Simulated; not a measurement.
**ZnH2S2 (model structure) sheet: optical absorption**

Wanted: the polarisability per area and the absorbance of a ZnH2S2 (model structure) sheet. The cell was made here by substitution or stacking, whether or not such a phase is known.

Program: an electronic-structure code. Level of theory: DFT, PBE, plane-wave PAW, default files, scalar-relativistic, independent-particle optical response without local fields. Results are calculated unless marked as measured.

This is a report of a sequence of runs, with most program output left out.

### 1. Set-up

The cell holds 5 atoms: 1 Zn, 2 S and 2 H. Its edges and angles: a = 3.959 Å, b = 3.959 Å, c = 33.698 Å, α = 90.0°, β = 90.0°, γ = 120.0°. All O replaced by S in a single layer of ZnH2O2. Vacuum lies along c. The height across the vacuum is the one that the program set for its solve, not the one typed.

Coordinates:

```cif
data_structure
_symmetry_space_group_name_H-M 'P 1'
_symmetry_Int_Tables_number 1
_cell_length_a 3.9589
_cell_length_b 3.9589
_cell_length_c 33.6976
_cell_angle_alpha 90.000
_cell_angle_beta 90.000
_cell_angle_gamma 120.000
_cell_volume 457.39
loop_
_atom_site_label
_atom_site_type_symbol
_atom_site_fract_x
_atom_site_fract_y
_atom_site_fract_z
_atom_site_occupancy
Zn1 Zn 0.33333 0.66667 0.29749 1
S2 S 0.00000 0.00000 0.33552 1
S3 S 0.66667 0.33333 0.25946 1
H4 H 0.00000 0.00000 0.37092 1
H5 H 0.66667 0.33333 0.22406 1
```

### 2. Relaxation

Spectra hang on bond lengths, so the cell is first brought to its minimum.

This step: DFT, PBE, plane-wave PAW, default files, scalar-relativistic, relaxation.

File input.yaml:

```yaml
crystal:
  lattice:
    - [3.95894339, 0.0, 0.0]
    - [-1.97947169, 3.42854555, 0.0]
    - [0.0, 0.0, 20.0492705]
  atoms:
    - { symbol: Zn, position: [0.33333333, 0.66666667, 0.5] }
    - { symbol: S, position: [0.0, 0.0, 0.56391922] }
    - { symbol: S, position: [0.66666667, 0.33333333, 0.43608078] }
    - { symbol: H, position: [0.0, 0.0, 0.62341655] }
    - { symbol: H, position: [0.66666667, 0.33333333, 0.37658345] }
  periodic: [true, true, false]
kpoints:
  mp_grid: { grid: [8, 8, 1] }
scf:
  occupations: { method: fermi_dirac, width: 0.05 }
hamiltonian:
  xc: pbe
  pseudopotentials: { kind: paw }
output:
  forces: true
  stress: true
relax:
  f_tol: 0.02
  max_steps: 50
  cell: {}
```

Command:

```bash
$ dft run input.yaml --threads 4 --pin off --max-ram 8192MiB --backend cpu --events-out ev --progress --plain --runs-dir out
```

Wall time 7.8 s (4 threads of AMD EPYC 7R43, shared host); peak memory 0.79 GiB.

With the open boundary the program solves in a cell lengthened to 33.7 Å along the normal; volumes below are of that cell.

The steps of the relaxation:

```
step  energy less that of the first step (eV)  largest force component (eV/Å)  volume (Å³)
   1                                   0.0000                          6.6973       457.39
   2                                  -0.6503                          2.4320       460.02
   3                                  -0.9076                          0.7236       446.73
   4                                  -0.9232                          0.1812       444.68
   5                                  -0.9244                          0.0032       443.83
  6*                                  -0.9231                          0.0024       443.83
```

Relaxation steps marked * repeat the geometry before them on a plane-wave basis chosen anew for their cell, so energy and pressure can jump there.

The run keeps the 12 symmetry operations that it works with, so distortions that break them were not tested.

```
cell as run  before  after  change
      a (Å)   3.959  3.900  -1.5 %
      b (Å)   3.959  3.900  -1.5 %
```

The atoms that moved most (Å, along periodic axes as changes of fractional coordinates times the final cell, across vacuum about the mean position):

```
atom     dx     dy      dz  length
  S2  0.000  0.000  -0.084   0.084
  S3  0.000  0.000   0.084   0.084
  H4  0.000  0.000   0.078   0.078
  H5  0.000  0.000  -0.078   0.078
```

The relaxation ends with a largest force component of 0.0024 eV/Å.

### 3. Ground state and bands

The self-consistent density comes first; it also tells whether there is a gap, which decides the occupations and the need for a Drude term.

This step: DFT, PBE, plane-wave PAW, default files, scalar-relativistic, ground state.

The cell differs from the one that the last finished run ended in (c 33.698 → 20.100 Å).

File input.yaml:

```yaml
crystal:
  lattice:
    - [3.8997978137, -2.8e-09, 0.0]
    - [-1.9498989044, 3.3773239777, 0.0]
    - [0.0, 0.0, 20.1]
  atoms:
    - { symbol: Zn, position: [0.3333333333, 0.6666666667, 0.5] }
    - { symbol: S, position: [0.0, 0.0, 0.5595810355] }
    - { symbol: S, position: [0.6666666667, 0.3333333333, 0.4404189645] }
    - { symbol: H, position: [0.0, 0.0, 0.6269864253] }
    - { symbol: H, position: [0.6666666667, 0.3333333333, 0.3730135747] }
kpoints:
  mp_grid: { grid: [8, 8, 1] }
  band_path:
    path:
      - [0.0, 0.0, 0.0]
      - [0.5, 0.0, 0.0]
      - [0.33333333, 0.33333333, 0.0]
      - [0.0, 0.0, 0.0]
    npoints: 20
scf:
  occupations: { method: fermi_dirac, width: 0.05 }
  n_extra_bands: 9
hamiltonian:
  xc: pbe
  pseudopotentials: { kind: paw }
output:
  forces: true
  stress: true
  populations: true
  write_bands: true
  write_density: true
  write_potential: true
  elf: true
  volumetric_format: npy
```

The job ended after 2.4 s (4 threads; peak memory 0.62 GiB).

Numbers from this step:

```
free energy                  : -5156.1425 eV
Fermi energy                 : -0.8349 eV
gap by band count            : 2.537 eV
electrons                    : 26
symmetry operations          : 12
gap on the k-mesh            : 2.537 eV
gap on the path              : 2.533 eV
least direct gap on the path : 2.862 eV
```

There is a gap, 2.53 eV on the path, so no carriers' term is needed.

The electronic bands at the labelled points (eV, zero at the Fermi level; v1 is the highest filled band, c1 the lowest empty one):

```
  point     v4     v3     v2     v1    c1    c2    c3    c4
      Γ  -1.85  -1.85  -1.66  -1.66  1.20  2.35  2.48  2.93
halfway  -3.95  -2.84  -2.69  -1.34  2.38  2.65  2.94  4.04
      M  -4.19  -3.75  -3.43  -1.35  1.87  3.22  3.66  5.11
halfway  -5.00  -3.56  -3.12  -1.95  2.52  3.51  3.78  5.35
      K  -5.92  -3.21  -2.82  -2.82  3.06  3.79  3.79  5.77
halfway  -4.25  -3.55  -2.00  -1.93  2.67  2.95  3.06  4.31
      Γ  -1.85  -1.85  -1.66  -1.66  1.20  2.35  2.48  2.93
```

Valence density in the ca plane at fractional y = 0.000, with atoms of S and H within 0.2 Å of it. It is the smooth field of the valence electrons, not physical close to the nuclei.

Values in units of 1e-1 e/Å³, 6 rows by 16 columns, each cell a mean:
```
0.0 0.0 0.0 0.0 0.0 0.0 0.1 0.3 1.1 8.2 9.0 5.0 0.2 0.0 0.0 0.0
0.0 0.0 0.0 0.0 0.0 0.1 0.4 1.3 1.4 3.7 3.1 0.6 0.1 0.0 0.0 0.0
0.0 0.0 0.0 0.0 0.0 0.1 0.8 3.1 2.5 1.3 0.6 0.1 0.0 0.0 0.0 0.0
0.0 0.0 0.0 0.0 0.0 0.1 0.7 2.6 2.2 1.6 0.9 0.2 0.0 0.0 0.0 0.0
0.0 0.0 0.0 0.0 0.0 0.0 0.3 0.9 1.2 5.5 4.9 1.2 0.1 0.0 0.0 0.0
0.0 0.0 0.0 0.0 0.0 0.0 0.1 0.2 1.1 7.6 9.4 7.8 0.3 0.0 0.0 0.0
```
Atoms in or near the plane, at fractional coordinates: S at (0.56, 0.00), H at (0.63, 0.00).

ELF in the ca plane at fractional y = 0.000, with atoms of S and H within 0.2 Å of it. It is the smooth field of the valence electrons, not physical close to the nuclei.

Ten even steps from '0' (0.00 × 1e-1) to '9' (9.97 × 1e-1), each cell a mean:
```
00000000000000000000000157524899997300000000
00000000000000000001110047887778874100000000
00000000000000000123442125787543321000000000
00000000000000011235774111343210000000000000
00000000000000122346885211110000000000000000
00000000000000122246774211121000000000000000
00000000000000001125663113576421100000000000
00000000000000000012321126887656652000000000
00000000000000000000000148866789986200000000
00000000000000000000000156303899997310000000
```
Atoms in or near the plane, at fractional coordinates: S at (0.56, 0.00), H at (0.63, 0.00).

### 4. Spectrum

The spectrum is a sum over vertical transitions between filled and empty bands at the fixed density, so many empty bands are needed.

This step: DFT, PBE, plane-wave PAW, default files, scalar-relativistic, independent-particle optical response without local fields.

input.yaml, the sections that differ from step 3:

```yaml
kpoints:
  mp_grid: { grid: [8, 8, 1] }
scf:
  occupations: { method: fixed }
output:
  optics:
    e_range: [0, 20]
    de: 0.05
    sigma: 0.05
    nscf_kmesh: { grid: [12, 12, 1] }
    bands: { spectra_wanted_up_to: 20 }
# crystal, hamiltonian: as in step 3
```

Wall time 18 s (4 threads); peak memory 1.4 GiB.

Numbers from this step:

| Property | Result |
| --- | --- |
| static polarisability along x | 2.038 Å |
| onset (0.5 % absorbance, or the direct gap if higher) | 2.866 eV |
| strongest absorbance peak | 5.300 eV |
| peak absorbance | 26.55 % |
| least direct gap on the mesh | 2.866 eV |
| bands summed | 96 |
| spectra valid up to | 26.34 eV |
| program's estimate of the k-sum error in Im epsilon | 0.05 % |
| electrons in the f-sum | 14.99 |

The absorbance of the free sheet, E ∥ x or y has structure finer than the step of the table below, so its rows give means over 1 eV, whole bins alone (the curve runs from 0 to 20 eV). Peaks (eV: height): 5.3: 26.6, 6.6: 16.3, 10.8: 9.33, 13.5: 9.86.

The absorbance of the free sheet, E ∥ x or y by photon energy; means over each step:

```
photon energy (eV)  absorbance of the free sheet, E ∥ x or y (%)
                 2                                             0
                 3                                          1.28
                 4                                          3.67
                 5                                          10.8
                 6                                          8.19
                 7                                          11.8
                 8                                          9.81
                 9                                          8.67
                10                                          8.68
                11                                          6.26
                12                                          6.19
                13                                          7.21
                14                                          4.65
                15                                          3.24
                16                                          2.93
                17                                          3.34
                18                                          2.40
                19                                          2.22
```

The Im polarisability per area, E ∥ x or y has structure finer than the step of the table below, so its rows give means over 0.5 eV, whole bins alone (the curve runs from 0 to 20 eV). Peaks (eV: height): 5.30: 11.1, 6.60: 4.68.

Im polarisability per area, E ∥ x or y against photon energy; means over each step:

```
photon energy (eV)  Im polarisability per area, E ∥ x or y (Å)
               2.5                                      3.6e-5
               3.0                                       0.770
               3.5                                       0.949
               4.0                                        1.47
               4.5                                        2.30
               5.0                                        3.32
               5.5                                        4.81
               6.0                                        2.02
               6.5                                        3.16
               7.0                                        3.05
               7.5                                        2.06
               8.0                                        2.25
               8.5                                        1.99
               9.0                                        1.60
               9.5                                        1.60
              10.0                                        1.56
              10.5                                        1.16
              11.0                                        1.04
              11.5                                       0.780
              12.0                                       0.878
              12.5                                       0.907
              13.0                                       0.906
              13.5                                       0.936
              14.0                                       0.498
              14.5                                       0.360
              15.0                                       0.348
              15.5                                       0.337
              16.0                                       0.289
              16.5                                       0.342
              17.0                                       0.318
              17.5                                       0.236
              18.0                                       0.216
              18.5                                       0.207
              19.0                                       0.173
              19.5                                       0.181
```

Table of Re polarisability per area, E ∥ x or y by photon energy:

```
photon energy (eV)  Re polarisability per area, E ∥ x or y (Å)
                 0                                        2.04
                 1                                        2.11
                 2                                        2.38
                 3                                        3.38
                 4                                        4.50
                 5                                        3.91
                 6                                       0.275
                 7                                      -0.914
                 8                                      -0.373
                 9                                      -0.629
                10                                      -0.680
                11                                       -1.02
                12                                      -0.597
                13                                      -0.589
                14                                      -0.890
                15                                      -0.600
                16                                      -0.533
                17                                      -0.539
                18                                      -0.407
                19                                      -0.424
                20                                      -0.376
```

### 5. Static response with local fields

A static field by perturbation theory: the induced potential is included, and the Born charges come with it.

This step: DFT, PBE, plane-wave PAW, default files, scalar-relativistic, static field response by perturbation theory with local fields.

input.yaml, the sections that differ from step 4:

```yaml
crystal:
  lattice:
    - [3.8997978137, -2.8e-09, 0.0]
    - [-1.9498989044, 3.3773239777, 0.0]
    - [0.0, 0.0, 20.1]
  atoms:
    - { symbol: Zn, position: [0.3333333333, 0.6666666667, 0.5] }
    - { symbol: S, position: [0.0, 0.0, 0.5595810355] }
    - { symbol: S, position: [0.6666666667, 0.3333333333, 0.4404189645] }
    - { symbol: H, position: [0.0, 0.0, 0.6269864253] }
    - { symbol: H, position: [0.6666666667, 0.3333333333, 0.3730135747] }
  periodic: [true, true, false]
dielectric: {}
# kpoints, scf, hamiltonian: as in step 4
# output: removed
```

The job ended after 30 s (4 threads; peak memory 1.4 GiB; 1.9 min of CPU time).

This step gave:

- static polarisability along x: 1.917 Å

Polarisability per area with local fields (Å):

```
1.92 0.00 0.00
0.00 1.92 0.00
0.00 0.00 0.38
```

Diagonal elements. Born, by row:

```
atom  Z*xx (e)  Z*yy (e)  Z*zz (e)
 Zn1     2.773     2.773     0.361
  S2    -1.265    -1.265    -0.161
  S3    -1.265    -1.265    -0.161
  H4    -0.122    -0.122     -0.02
  H5    -0.122    -0.122     -0.02
```

The principal values of the polarisability per area with local fields are 0.38, 1.92 and 1.92 Å.

### 6. What came out

| Quantity | Value |
| --- | --- |
| gap on the path | 2.53 eV |
| least direct gap on the path | 2.86 eV |
| static polarisability along x | 2.04 Å |
| onset (0.5 % absorbance, or the direct gap if higher) | 2.87 eV |
| strongest absorbance peak | 5.30 eV |
| peak absorbance | 26.6 % |
| static polarisability along x (static response with local fields) | 1.92 Å |

At this level (PBE, independent particles) the ZnH2S2 sheet has a static in-plane polarisability of 2.04 Å (1.92 Å with local fields) and absorbs 0.0 % of green light at normal incidence. The gap is indirect (2.53 eV), so absorption without phonons can begin only at the direct gap of 2.86 eV. In the base run the highest peak of the absorbance is 26.6 % of normally incident light, at 5.30 eV (E ∥ x, up to 20 eV). With local fields and the functional's kernel the static response is 1.92 against 2.04 for independent particles (-6 %). In the base spectrum excitons and phonon-assisted transitions are missing, and so are local fields; PBE gaps are as a rule too small, which pulls the onset down and the polarisability up. In the base run ε includes the program's bounded estimate of what the bands above those summed add. In the base run the cell is 20.1 Å high, and the in-plane polarisability is (ε − 1) times that height over 4π; a run in another cell uses its own height.

[Logs are printed without paths, hosts, clocks, repeated set-up lines and the standing remarks that a program may print on its own settings, such as how far it seeks lower states.]

[Hosts, paths, dates, database ids (printed as entryN), source tags and the programs' standing remarks are cut or masked in the printed files.]
